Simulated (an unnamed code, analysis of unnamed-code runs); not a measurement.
Computed results, one entry a study.

## A hop of Na in NaS (P6_3/mmc), charge 0

The cell holds 31 atoms: 15 Na and 16 S. Its edges and angles: a = 8.918 Å, b = 8.918 Å, c = 10.065 Å, α = 90.0°, β = 90.0°, γ = 120.0°. It derives from NaS (space group P6_3/mmc). Nearest the centre at fractional (0.750, 0.500, 0.500): S30 at 1.99 Å, S21 at 1.99 Å, Na10 at 2.23 Å, Na27 at 2.69 Å, Na19 at 2.69 Å, S28 at 3.65 Å, S7 at 3.68 Å, S23 at 3.73 Å.

```
method                                  : plane-wave PAW DFT, PBEsol; relaxation of all atoms of a defect supercell (and 1 further level or step)
program                                 : unnamed code
settings of one run                     : cutoff 420 eV, 1×1×1 k-mesh, hop length ideal 4.45882 Å
cost                                    : 3 runs, 15 min in all on 4 threads of Arm Neoverse V2, shared host (the runs of this entry)
notes                                   : The run is spin-polarised, with a total moment of 1.00 μB a cell (absolute 1.06). One k-point samples the zone, so gaps and level spacings can miss the band edges. What this leaves open: one k-point off the zone centre stands for the whole zone; periodic copies of the defect are only 8.9 Å apart; PBEsol makes the gap too small and tends to spread out bound carriers.
barrier forward                         : 1.17 eV
barrier backward                        : 1.17 eV
end less start                          : 0.00 eV
hop length                              : 4.45 Å
band iterations, as the log counts them : 11
```

The top of the band lies 1.17 eV above the start and 1.17 eV above the end, which are alike in energy and neighbours. With an assumed prefactor of 1e13 per second it gives one hop a second along this one path at about 450 K; whether such hops link up through the crystal wasn't checked.

### A hop of Na in NaS (P6_3/mmc), charge −1

The cell holds 31 atoms: 15 Na and 16 S. Its edges and angles: a = 8.918 Å, b = 8.918 Å, c = 10.065 Å, α = 90.0°, β = 90.0°, γ = 120.0°. It derives from NaS (space group P6_3/mmc). Nearest the centre at fractional (0.750, 0.500, 0.500): S30 at 1.97 Å, S21 at 1.98 Å, Na10 at 2.23 Å, Na27 at 2.70 Å, Na19 at 2.71 Å, S28 at 3.67 Å, S7 at 3.67 Å, S13 at 3.74 Å. The cell carries charge −1.

```
method                                  : plane-wave PAW DFT, PBEsol; relaxation of all atoms of a defect supercell at fixed charge in a uniform background (and 2 further levels or steps)
program                                 : unnamed code
settings of one run                     : cutoff 420 eV, 1×1×1 k-mesh, hop length ideal 4.45882 Å
cost                                    : 4 runs, 5.4 min in all on 4 threads of Arm Neoverse V2, shared host (the runs of this entry)
notes                                   : The cell carries charge −1 in a uniform background. One k-point samples the zone, so gaps and level spacings can miss the band edges.
barrier forward                         : 1.22 eV
barrier backward                        : 1.22 eV
end less start                          : 0.00 eV
hop length                              : 4.46 Å
band iterations, as the log counts them : 9
```

The top of the band lies 1.22 eV above the start and 1.22 eV above the end, which are alike in energy and neighbours. With an assumed prefactor of 1e13 per second it gives one hop a second along this one path at about 470 K; whether such hops link up through the crystal wasn't checked.

[Logs are printed without paths, hosts, clocks, repeated set-up lines and the standing remarks that a program may print on its own settings, such as how far it seeks lower states.]

[Hosts, paths, dates, database ids (printed as entryN), source tags and the programs' standing remarks are cut or masked in the printed files.]
